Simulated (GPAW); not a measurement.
**Core-hole calculation of the B K edge in LiB (P6_3/mmc)**

Aim: the near-edge shape at the B K edge of LiB (P6_3/mmc), and what the core hole does to it.

Method: X-ray absorption from dipole matrix elements to empty bands, plane-wave PAW LDA, in GPAW 26.7.0.

## 1. Set-up

The structure is hexagonal, space group P6_3/mmc (No. 194). Conventional cell: a = 4.010 Å, b = 4.010 Å, c = 3.095 Å, α = 90.00°, β = 90.00°, γ = 120.00°. Nearest to B lie 2 B at 1.55 Å and 9 Li at 2.32 to 2.78 Å. Li has 9 B at 2.32 to 2.78 Å and 6 Li at 2.78 Å nearest. Farther neighbours are not listed.

As a file:

```cif
data_structure
_symmetry_space_group_name_H-M 'P 1'
_symmetry_Int_Tables_number 1
_cell_length_a 4.0097
_cell_length_b 4.0097
_cell_length_c 3.0954
_cell_angle_alpha 90.000
_cell_angle_beta 90.000
_cell_angle_gamma 120.000
_cell_volume 43.10
loop_
_atom_site_label
_atom_site_type_symbol
_atom_site_fract_x
_atom_site_fract_y
_atom_site_fract_z
_atom_site_occupancy
B1 B 0.00000 0.00000 0.75000 1
B2 B 0.00000 0.00000 0.25000 1
Li3 Li 0.66667 0.33333 0.75000 1
Li4 Li 0.33333 0.66667 0.25000 1
```

## 2. Ground state of the crystal

A plain self-consistent run shows whether there is a gap, which decides the set-up of the core-hole run.

scf.py reads:

```python
import numpy as np
from ase import Atoms
from ase.parallel import parprint, paropen
from gpaw import GPAW, PW, FermiDirac, Mixer, MixerDif, setup_paths
from gpaw.test import gen
setup_paths.insert(0, '.')
gen('B', name='nch1s', xcname='LDA', corehole=(1, 0, 0), write_xml=True)
from gpaw.mpi import world
world.barrier()

atoms = Atoms('B2Li2',
    cell=[[4.00970383, 0, 0],
     [-2.00485191, 3.47250537, 0],
     [0, 0, 3.09538022]],
    scaled_positions=[[0, 0, 0.75],
     [0, 0, 0.25],
     [0.66666667, 0.33333333, 0.75],
     [0.33333333, 0.66666667, 0.25]],
    pbc=True)
atoms.calc = calc = GPAW(legacy_gpaw=True, mode=PW(500, force_complex_dtype=True), xc='LDA', setups={0: 'nch1s'},
    kpts={'size': (7, 7, 8), 'gamma': True}, occupations=FermiDirac(0.05),
    charge=0, mixer=Mixer(0.1, 5, 50), maxiter=150,
    convergence={'density': 0.0001, 'eigenstates': 1e-6}, txt='scf.txt')
energy = atoms.get_potential_energy() + calc.get_reference_energy()
ef = calc.get_fermi_level()
out = dict(energy=energy, fermi=ef, forces=atoms.get_forces().tolist())
parprint(f'all-electron energy {energy:.4f} eV, Fermi level {ef:.4f} eV')
ev = np.array([[calc.get_eigenvalues(k, s) for k in range(len(calc.get_ibz_k_points()))] for s in range(calc.get_number_of_spins())])
out['homo'], out['lumo'], out['counts'] = ev[ev < ef].max(), ev[ev > ef].min(), sorted(set((ev < ef).sum((0, 2)).tolist()))
out['filled'] = (ev[:, 0] < ef).sum(1).tolist()
import json
with paropen('out.json', 'w') as f:
    json.dump(out, f)
```

The run is started by

```console
OMP_NUM_THREADS=1 mpirun -n 4 gpaw python scf.py
```

Numbers of over 12 decimals in the logs are rounded to 6 here.

Output:

```text
Input parameters:
  convergence: {density: 0.0001,
                eigenstates: 1e-06}
  kpts: {gamma: True,
         size: (7, 7, 8)}
  maxiter: 150
  mixer: {backend: pulay,
          beta: 0.1,
          method: separate,
          nmaxold: 5,
          weight: 50}
  mode: {ecut: 500.0,
         force_complex_dtype: True,
         name: pw}
  occupations: {fixmagmom: False,
                name: fermi-dirac,
                width: 0.05}
  setups: {0: nch1s}

Initialize ...

[... PAW data sets ...]

Reference energy: -1724.446162  # eV

Spin-paired calculation

[... convergence settings ...]
Symmetries present (total): 1
  [... symmetry matrices ...]

392 k-points: 7 x 7 x 8 Monkhorst-Pack grid + [0.000000,0.000000,1/16]
197 k-points in the irreducible part of the Brillouin zone
       k-points in crystal coordinates                weights
   0:     0.00000000    0.00000000    0.00000000          1/392
   1:     0.00000000    0.00000000    0.12500000          2/392
   2:     0.00000000    0.00000000    0.25000000          2/392
   3:     0.00000000    0.00000000    0.37500000          2/392
   4:     0.00000000    0.00000000    0.50000000          1/392
   5:     0.00000000    0.14285714   -0.37500000          2/392
   6:     0.00000000    0.14285714   -0.25000000          2/392
   7:     0.00000000    0.14285714   -0.12500000          2/392
   8:     0.00000000    0.14285714    0.00000000          2/392
   9:     0.00000000    0.14285714    0.12500000          2/392
          ...
 196:     0.42857143    0.42857143    0.50000000          2/392

Wave functions: Plane wave expansion
  Cutoff energy: 500.000 eV
  Number of coefficients (min, max): 1080, 1116
  Pulay-stress correction: 0.000000 eV/Ang^3 (de/decut=0.000000)
  Using FFTW library
  Wavefunction extrapolation:
    Improved wavefunction reuse through dual PAW basis

Occupation numbers: Fermi-Dirac:
  width: 0.0500  # eV

Eigensolver
   Davidson(niter=2)

Densities:
  Coarse grid: 21*21*16 grid
  Fine grid: 42*42*32 grid
  Total Charge: 0.000000

Density mixing:
  Method: separate
  Backend: pulay
  Linear mixing parameter: 0.1
  old densities: 5
  Width of damping distribution: 1.1
  Damping of long wavelength oscillations: 50

[... Hamiltonian set-up ...]
Number of atoms: 4
Number of atomic orbitals: 16
Number of bands in calculation: 9
Number of valence electrons: 8
Bands to converge: occupied

... initialized

Initializing position-dependent things.

Density initialized from atomic densities
Creating initial wave functions:
  9 bands from LCAO basis set

       B     Li
         Li
       B

Atomic positions and initial magnetic moments

Positions:
   0 B      0.000000    0.000000    2.321535    ( 0.0000,  0.0000,  0.0000)
   1 B      0.000000    0.000000    0.773845    ( 0.0000,  0.0000,  0.0000)
   2 Li     2.004852    1.157502    2.321535    ( 0.0000,  0.0000,  0.0000)
   3 Li    -0.000000    2.315004    0.773845    ( 0.0000,  0.0000,  0.0000)

Unit cell:
           periodic     x           y           z      points  spacing
  1. axis:    yes    4.009704    0.000000    0.000000    21     0.1654
  2. axis:    yes   -2.004852    3.472505    0.000000    21     0.1654
  3. axis:    yes    0.000000    0.000000    3.095380    16     0.1935

  Lengths:   4.009704   4.009704   3.095380
  Angles:   90.000000  90.000000 120.000000

Effective grid spacing dv^(1/3) = 0.1828

iter:   1   -20.949226
iter:   2   -20.443191   -1.24  -0.68
iter:   3   -19.579067   -0.81  -0.76
iter:   4   -19.601839   -1.88  -1.29
iter:   5   -19.558890   -2.31  -1.29
iter:   6   -19.557514   -3.21  -2.11
iter:   7   -19.557926c  -4.19  -2.46
iter:   8   -19.557595c  -4.36  -2.49
iter:   9   -19.557596c  -5.97  -3.66
iter:  10   -19.557598c  -6.38c -3.61
iter:  11   -19.557596c  -7.40c -3.86
iter:  12   -19.557596c  -8.34c -4.57c

Converged after 12 iterations.

Dipole moment: (-0.000001, -0.000004, -0.000013) |e|*Ang

Energy contributions relative to reference atoms: (reference = -1724.446162)

Kinetic:        +19.042017
Potential:      -16.229064
External:        +0.000000
XC:             -22.343551
Entropy (-ST):   -0.004277
Local:           -0.024859
SIC:             +0.000000
--------------------------
Free energy:    -19.559734
Extrapolated:   -19.557596

Showing only first 2 kpts
 Kpt  Band  Eigenvalues  Occupancy
  0     2      1.09821    2.00000
  0     3      1.09822    2.00000
  0     4      6.48993    0.00000
  0     5      7.11639    0.00000

  1     2      1.33160    2.00000
  1     3      1.33161    2.00000
  1     4      6.51130    0.00000
  1     5      7.33894    0.00000

Fermi level: 3.59582

No gap
No difference between direct/indirect transitions

Forces in eV/Ang:
  0 B    -0.00002   -0.00011    0.00004
  1 B    -0.00002   -0.00011   -0.00004
  2 Li    0.00000    0.00001    0.00000
  3 Li    0.00000    0.00001   -0.00000
Scalar-relativistic atomic LDA calculation for B (Boron, Z=5)
Core hole in 1s state (1s occupation: 2.0)
300 radial gridpoints.
|------------------------------------------------|
|------------------------------------------------|
[... the atom generator's iteration count ...]

Energy contributions:
-------------------------
Kinetic:      +24.180604
XC:            -3.523894
Potential:    -45.007336
-------------------------
Total:        -24.350626

state      eigenvalue         ekin         rmax
-----------------------------------------------
1s^2.0 :    -6.565858    10.670813        0.212
2s^2.0 :    -0.344821     1.048488        1.518
2p^1.0 :    -0.136481     0.742001        1.561
-----------------------------------------------
(units: Bohr and Hartree)

Generating PAW setup
Kinetic energy of the core from tauc = 21.348427
Cutoffs:
rc(s)=1.200
rc(p)=1.200
rc(d)=1.200
rc(vbar)=1.080
rc(comp)=1.200
rc(nct)=1.200

Kinetic energy of the core states: 21.341627
Charge: 0.0
Core electrons: 2.0
Valence electrons: 3.0
Pseudo-core charge: 0.117059
Shape function alpha=6.944
Pseudo-electron charge 3.110279
state    eigenvalue         norm
--------------------------------
2s(2) :    -0.344821     1.005361
*s    :     0.655179
2p(1) :    -0.136481     0.982498
*p    :     0.863519
*d    :     0.000000
--------------------------------

Diagonalizing with gridspacing h=0.050

state   all-electron     PAW
-------------------------------
2s:      -0.344821    -0.345234
2p:      -0.136481    -0.136840
*d:                    0.041809
*f:                    0.072211
-------------------------------
all-electron energy -1744.0038 eV, Fermi level 3.5958 eV
```

Wall time 9.2 s (4 MPI ranks of AMD EPYC 7R13 (Zen 3), shared host); peak memory 0.19 GiB; 36 s of CPU time.

The mesh shows no gap, so the system is treated as a metal and the core electron is put at the Fermi level (neutral cell).

## 3. Spectrum without a core hole, B atom 1

Without a hole the spectrum is the empty density of states of the right symmetry on the absorber, weighted by matrix elements. It needs only the small cell and serves as the baseline. The data set with a hole of occupation 0 only carries the core orbital.

The absorber has 2 B at 1.55 Å (linear, site symmetry -6m2).

xas.py reads:

```python
import numpy as np
from ase import Atoms
from ase.parallel import parprint, paropen
from gpaw import GPAW, PW, FermiDirac, Mixer, MixerDif, setup_paths
from gpaw.test import gen
setup_paths.insert(0, '.')
gen('B', name='nch1s', xcname='LDA', corehole=(1, 0, 0), write_xml=True)
from gpaw.mpi import world
world.barrier()

atoms = Atoms('B2Li2',
    cell=[[4.00970383, 0, 0],
     [-2.00485191, 3.47250537, 0],
     [0, 0, 3.09538022]],
    scaled_positions=[[0, 0, 0.75],
     [0, 0, 0.25],
     [0.66666667, 0.33333333, 0.75],
     [0.33333333, 0.66666667, 0.25]],
    pbc=True)
atoms.calc = calc = GPAW(legacy_gpaw=True, mode=PW(500, force_complex_dtype=True), xc='LDA', setups={0: 'nch1s'},
    kpts={'size': (10, 10, 11), 'gamma': True}, occupations=FermiDirac(0.1),
    charge=0, mixer=Mixer(0.1, 5, 50), maxiter=150,
    convergence={'density': 0.0001, 'eigenstates': 1e-6}, txt='scf.txt')
energy = atoms.get_potential_energy() + calc.get_reference_energy()
ef = calc.get_fermi_level()
out = dict(energy=energy, fermi=ef, forces=atoms.get_forces().tolist())
parprint(f'all-electron energy {energy:.4f} eV, Fermi level {ef:.4f} eV')
ev = np.array([[calc.get_eigenvalues(k, s) for k in range(len(calc.get_ibz_k_points()))] for s in range(calc.get_number_of_spins())])
out['homo'], out['lumo'], out['counts'] = ev[ev < ef].max(), ev[ev > ef].min(), sorted(set((ev < ef).sum((0, 2)).tolist()))
out['filled'] = (ev[:, 0] < ef).sum(1).tolist()

from ase.units import Ha
from gpaw.xas import dipole_matrix_elements
nb = int(calc.get_number_of_electrons() / 2) + 29
top = nb
nscf = calc.fixed_density(kpts={'size': (9, 9, 10), 'gamma': True},
    convergence={'eigenstates': 1.0}, txt='nscf.txt')
nscf.diagonalize_full_hamiltonian(nbands=nb)
cell = atoms.cell.array
ops = [cell.T @ U.T @ np.linalg.inv(cell.T) for U in nscf.wfs.kd.symmetry.op_scc]
E = np.arange(-25, 34, 0.1)
fwhm = np.interp(E, [4, 25], [0.9, 3.5])
Y, X, zero, highest = 0, 0, 1e9, 1e9
for spin in range(nscf.get_number_of_spins()):
    wfs = nscf.wfs
    mine = wfs.bd.get_slice()  # this rank's bands
    A = dipole_matrix_elements(wfs.setups[0])
    eps = np.zeros((wfs.kd.nibzkpts, nb))
    d = np.zeros((3, A.shape[1], wfs.kd.nibzkpts, nb), complex)
    for kpt in wfs.kpt_u:
        if kpt.s == spin and 0 in kpt.P_ani:
            eps[kpt.k, mine] = kpt.eps_n * Ha
            d[:, :, kpt.k, mine] = (kpt.weight * wfs.nspins / 2) ** 0.5 * np.inner(A, kpt.P_ani[0])
    world.sum(eps)
    world.sum(d)
    T = np.einsum('amkn,bmkn->abkn', d, d.conj()).real
    T = sum(np.einsum('ai,ijkn,bj->abkn', R, T, R) for R in ops) / len(ops)
    empty = eps > ef
    zero, highest = min(zero, eps[empty].min()), min(highest, eps[:, top - 1].min())
    lines = [(eps, T, empty)] if spin == 0 else lines + [(eps, T, empty)]
for eps, T, empty in lines:
    f = np.einsum('aakn->akn', T).reshape(3, -1)
    x = eps.ravel() - zero
    w = np.interp(x, E, fwhm) / 2.35482
    g = np.exp(-0.5 * ((E[:, None] - x) / w) ** 2) / (w * (2 * np.pi) ** 0.5)
    Y = Y + (f * empty.ravel()) @ g.T
    X = X + (f * ~empty.ravel()) @ g.T
out.update(E=E.round(2).tolist(), xas=Y.tolist(), xes=X.tolist(), zero=zero, valid=highest - zero, nk=len(eps), nb=nb)
for i in range(0, len(E), 10):
    parprint(f'{E[i]:7.2f}', *(f'{v:10.3e}' for v in Y[:, i]))
import json
with paropen('out.json', 'w') as f:
    json.dump(out, f)
```

The run is started by

```console
OMP_NUM_THREADS=1 mpirun -n 4 gpaw python xas.py
```

Output:

```text
Input parameters:
  convergence: {density: 0.0001,
                eigenstates: 1e-06}
  kpts: {gamma: True,
         size: (10, 10, 11)}
  maxiter: 150
  mixer: {backend: pulay,
          beta: 0.1,
          method: separate,
          nmaxold: 5,
          weight: 50}
  mode: {ecut: 500.0,
         force_complex_dtype: True,
         name: pw}
  occupations: {fixmagmom: False,
                name: fermi-dirac,
[...]
*p    :     0.863519
*d    :     0.000000
--------------------------------

Diagonalizing with gridspacing h=0.050

state   all-electron     PAW
-------------------------------
2s:      -0.344821    -0.345234
2p:      -0.136481    -0.136840
*d:                    0.041809
*f:                    0.072211
-------------------------------
all-electron energy -1743.9941 eV, Fermi level 3.3962 eV
[...]
32.00  2.984e-04  2.984e-04  3.535e-04
  33.00  3.163e-04  3.163e-04  2.413e-04
[key lines of the parts left out:]
Converged after 12 iterations.
Dipole moment: (0.000000, -0.000000, 0.000000) |e|*Ang
Free energy:    -19.557638
Fermi level: 3.39625
```

It took 2.8 min on 4 MPI ranks; peak memory 0.44 GiB.

The B K spectrum, B atom 1, no core hole (energy from the lowest empty level; intensity scaled to a mean of 1 over the first 20 eV; polarised curves are means over the symmetry-equivalent atoms):

| E (eV) | isotropic | ε ⊥ c | ε ∥ c |
| --- | --- | --- | --- |
| -2.0 | 0.00 | 0.00 | 0.00 |
| -1.5 | 0.00 | 0.00 | 0.00 |
| -1.0 | 0.00 | 0.01 | 0.00 |
| -0.5 | 0.08 | 0.12 | 0.00 |
| 0.0 | 0.44 | 0.66 | 0.02 |
| 0.5 | 0.73 | 1.08 | 0.03 |
| 1.0 | 0.60 | 0.88 | 0.04 |
| 1.5 | 0.55 | 0.81 | 0.05 |
| 2.0 | 0.65 | 0.93 | 0.08 |
| 2.5 | 0.54 | 0.76 | 0.10 |
| 3.0 | 0.47 | 0.62 | 0.16 |
| 3.5 | 0.63 | 0.81 | 0.28 |
| 4.0 | 0.82 | 1.01 | 0.43 |
| 4.5 | 1.01 | 1.21 | 0.61 |
| 5.0 | 1.19 | 1.44 | 0.69 |
| 5.5 | 1.32 | 1.66 | 0.66 |
| 6.0 | 1.37 | 1.75 | 0.62 |
| 6.5 | 1.38 | 1.77 | 0.58 |
| 7.0 | 1.37 | 1.76 | 0.60 |
| 7.5 | 1.43 | 1.73 | 0.83 |
| 8.0 | 1.73 | 2.00 | 1.18 |
| 8.5 | 1.96 | 2.24 | 1.40 |
| 9.0 | 1.80 | 2.02 | 1.34 |
| 9.5 | 1.35 | 1.49 | 1.06 |
| 10.0 | 0.99 | 1.11 | 0.74 |
| 10.5 | 0.90 | 1.08 | 0.54 |
| 11.0 | 1.01 | 1.27 | 0.51 |
| 11.5 | 1.20 | 1.50 | 0.60 |
| 12.0 | 1.32 | 1.62 | 0.73 |
| 12.5 | 1.31 | 1.55 | 0.84 |
| 13.0 | 1.22 | 1.39 | 0.88 |
| 13.5 | 1.10 | 1.24 | 0.82 |
| 14.0 | 0.95 | 1.09 | 0.67 |
| 14.5 | 0.79 | 0.93 | 0.50 |
| 15.0 | 0.65 | 0.78 | 0.40 |
| 15.5 | 0.57 | 0.66 | 0.39 |
| 16.0 | 0.55 | 0.60 | 0.46 |
| 16.5 | 0.57 | 0.57 | 0.57 |
| 17.0 | 0.62 | 0.59 | 0.69 |
| 17.5 | 0.70 | 0.65 | 0.81 |
| 18.0 | 0.80 | 0.74 | 0.92 |
| 18.5 | 0.90 | 0.85 | 1.00 |
| 19.0 | 0.99 | 0.96 | 1.05 |
| 19.5 | 1.07 | 1.06 | 1.08 |
| 20.0 | 1.13 | 1.14 | 1.11 |
| 20.5 | 1.18 | 1.20 | 1.14 |
| 21.0 | 1.20 | 1.22 | 1.17 |
| 21.5 | 1.20 | 1.20 | 1.19 |
| 22.0 | 1.17 | 1.15 | 1.20 |
| 22.5 | 1.11 | 1.07 | 1.19 |
| 23.0 | 1.03 | 0.96 | 1.17 |
| 23.5 | 0.96 | 0.86 | 1.16 |
| 24.0 | 0.92 | 0.78 | 1.19 |
| 24.5 | 0.91 | 0.73 | 1.27 |
| 25.0 | 0.94 | 0.71 | 1.42 |
| 25.5 | 1.01 | 0.70 | 1.61 |
| 26.0 | 1.08 | 0.70 | 1.84 |
| 26.5 | 1.16 | 0.70 | 2.08 |
| 27.0 | 1.22 | 0.68 | 2.31 |
| 27.5 | 1.27 | 0.65 | 2.50 |
| 28.0 | 1.29 | 0.62 | 2.63 |
| 28.5 | 1.28 | 0.60 | 2.66 |
| 29.0 | 1.24 | 0.58 | 2.56 |
| 29.5 | 1.16 | 0.58 | 2.32 |
| 30.0 | 1.05 | 0.58 | 1.99 |
| 30.5 | 0.93 | 0.58 | 1.62 |
| 31.0 | 0.81 | 0.59 | 1.25 |
| 31.5 | 0.72 | 0.60 | 0.96 |
| 32.0 | 0.66 | 0.62 | 0.74 |

Main maxima below 24 eV (height): 0.5 eV (0.73), 2.0 eV (0.65), 8.6 eV (1.96), 12.2 eV (1.33) and 21.2 eV (1.20). A K edge sees empty p states on the absorber.

The same matrix elements for filled bands give the B K emission of B atom 1 (ground-state approximation; energy from the lowest empty level, largest value 1):

| E (eV) | emission |
| --- | --- |
| -24.00 | 0.00 |
| -23.25 | 0.00 |
| -22.50 | 0.00 |
| -21.75 | 0.00 |
| -21.00 | 0.00 |
| -20.25 | 0.00 |
| -19.50 | 0.00 |
| -18.75 | 0.00 |
| -18.00 | 0.00 |
| -17.25 | 0.00 |
| -16.50 | 0.00 |
| -15.75 | 0.00 |
| -15.00 | 0.00 |
| -14.25 | 0.00 |
| -13.50 | 0.00 |
| -12.75 | 0.00 |
| -12.00 | 0.00 |
| -11.25 | 0.00 |
| -10.50 | 0.00 |
| -9.75 | 0.02 |
| -9.00 | 0.05 |
| -8.25 | 0.08 |
| -7.50 | 0.11 |
| -6.75 | 0.15 |
| -6.00 | 0.18 |
| -5.25 | 0.29 |
| -4.50 | 0.62 |
| -3.75 | 1.00 |
| -3.00 | 0.63 |
| -2.25 | 0.45 |
| -1.50 | 0.32 |
| -0.75 | 0.20 |
| 0.00 | 0.07 |
| 0.75 | 0.00 |
| 1.50 | 0.00 |
| 2.25 | 0.00 |
| 3.00 | 0.00 |

Emission maxima: -3.8 eV (1.00).

## 4. Supercell without a hole, the energy reference

The photon energy needs a difference of total energies, so the cell and mesh of the coming hole run are first run without a hole.

Edit scf.py of step 2 so:

```diff
@@ -10,13 +10,21 @@
 
-atoms = Atoms('B2Li2',
-    cell=[[4.00970383, 0, 0],
-     [-2.00485191, 3.47250537, 0],
-     [0, 0, 3.09538022]],
-    scaled_positions=[[0, 0, 0.75],
-     [0, 0, 0.25],
-     [0.66666667, 0.33333333, 0.75],
-     [0.33333333, 0.66666667, 0.25]],
+atoms = Atoms('B6Li6',
+    cell=[[-2.00485191, 3.47250537, 3.09538022],
+     [-2.00485191, -3.47250537, 3.09538022],
+     [4.00970383, 0, 3.09538022]],
+    scaled_positions=[[0.25, 0.25, 0.25],
+     [0.58333333, 0.58333333, 0.58333333],
+     [0.91666667, 0.91666667, 0.91666667],
+     [0.08333333, 0.08333333, 0.08333333],
+     [0.41666667, 0.41666667, 0.41666667],
+     [0.75, 0.75, 0.75],
+     [0.25, 0.91666667, 0.58333333],
+     [0.58333333, 0.25, 0.91666667],
+     [0.91666667, 0.58333333, 0.25],
+     [0.41666667, 0.75, 0.08333333],
+     [0.75, 0.08333333, 0.41666667],
+     [0.08333333, 0.41666667, 0.75]],
     pbc=True)
 atoms.calc = calc = GPAW(legacy_gpaw=True, mode=PW(500, force_complex_dtype=True), xc='LDA', setups={0: 'nch1s'},
-    kpts={'size': (7, 7, 8), 'gamma': True}, occupations=FermiDirac(0.05),
+    kpts={'size': (5, 5, 5), 'gamma': True}, occupations=FermiDirac(0.1),
     charge=0, mixer=Mixer(0.1, 5, 50), maxiter=150,
```

The run is started by

```console
OMP_NUM_THREADS=1 mpirun -n 4 gpaw python scf.py
```

Output:

```text
Input parameters:
  convergence: {density: 0.0001,
                eigenstates: 1e-06}
  kpts: {gamma: True,
         size: (5, 5, 5)}
  maxiter: 150
  mixer: {backend: pulay,
          beta: 0.1,
          method: separate,
          nmaxold: 5,
          weight: 50}
  mode: {ecut: 500.0,
         force_complex_dtype: True,
         name: pw}
  occupations: {fixmagmom: False,
                name: fermi-dirac,
[...]
--------------------------------
2s(2) :    -0.344821     1.005361
*s    :     0.655179
2p(1) :    -0.136481     0.982498
*p    :     0.863519
*d    :     0.000000
--------------------------------

Diagonalizing with gridspacing h=0.050

state   all-electron     PAW
-------------------------------
2s:      -0.344821    -0.345234
2p:      -0.136481    -0.136840
*d:                    0.041809
*f:                    0.072211
-------------------------------
all-electron energy -5231.9729 eV, Fermi level 3.4200 eV
[key lines of the parts left out:]
Converged after 12 iterations.
Dipole moment: (-0.000000, -0.000000, -0.000000) |e|*Ang
Free energy:    -58.667357
Fermi level: 3.41999
```

Wall time 16 s (4 MPI ranks); peak memory 0.25 GiB.

Reference energy: -5231.973 eV with the cores included.

(Continued in part 2 of 2.)

[Banner, clock and machine lines of the logs are left out without a mark of their own.]

[Logs are printed without paths, hosts, clocks, repeated set-up lines and the standing remarks that a program may print on its own settings, such as how far it seeks lower states.]

[Hosts, paths, dates, database ids (printed as entryN), source tags and the programs' standing remarks are cut or masked in the printed files.]

[Lists of maxima count a maximum above −3 eV only where it reaches 4 % of the highest in the window and stands out from its surroundings by 2 % of it (1.5 % where it reaches 55 %); shoulders and weaker maxima are passed over, and of the rest the first, up to two pre-edge ones and the few strongest are named.]
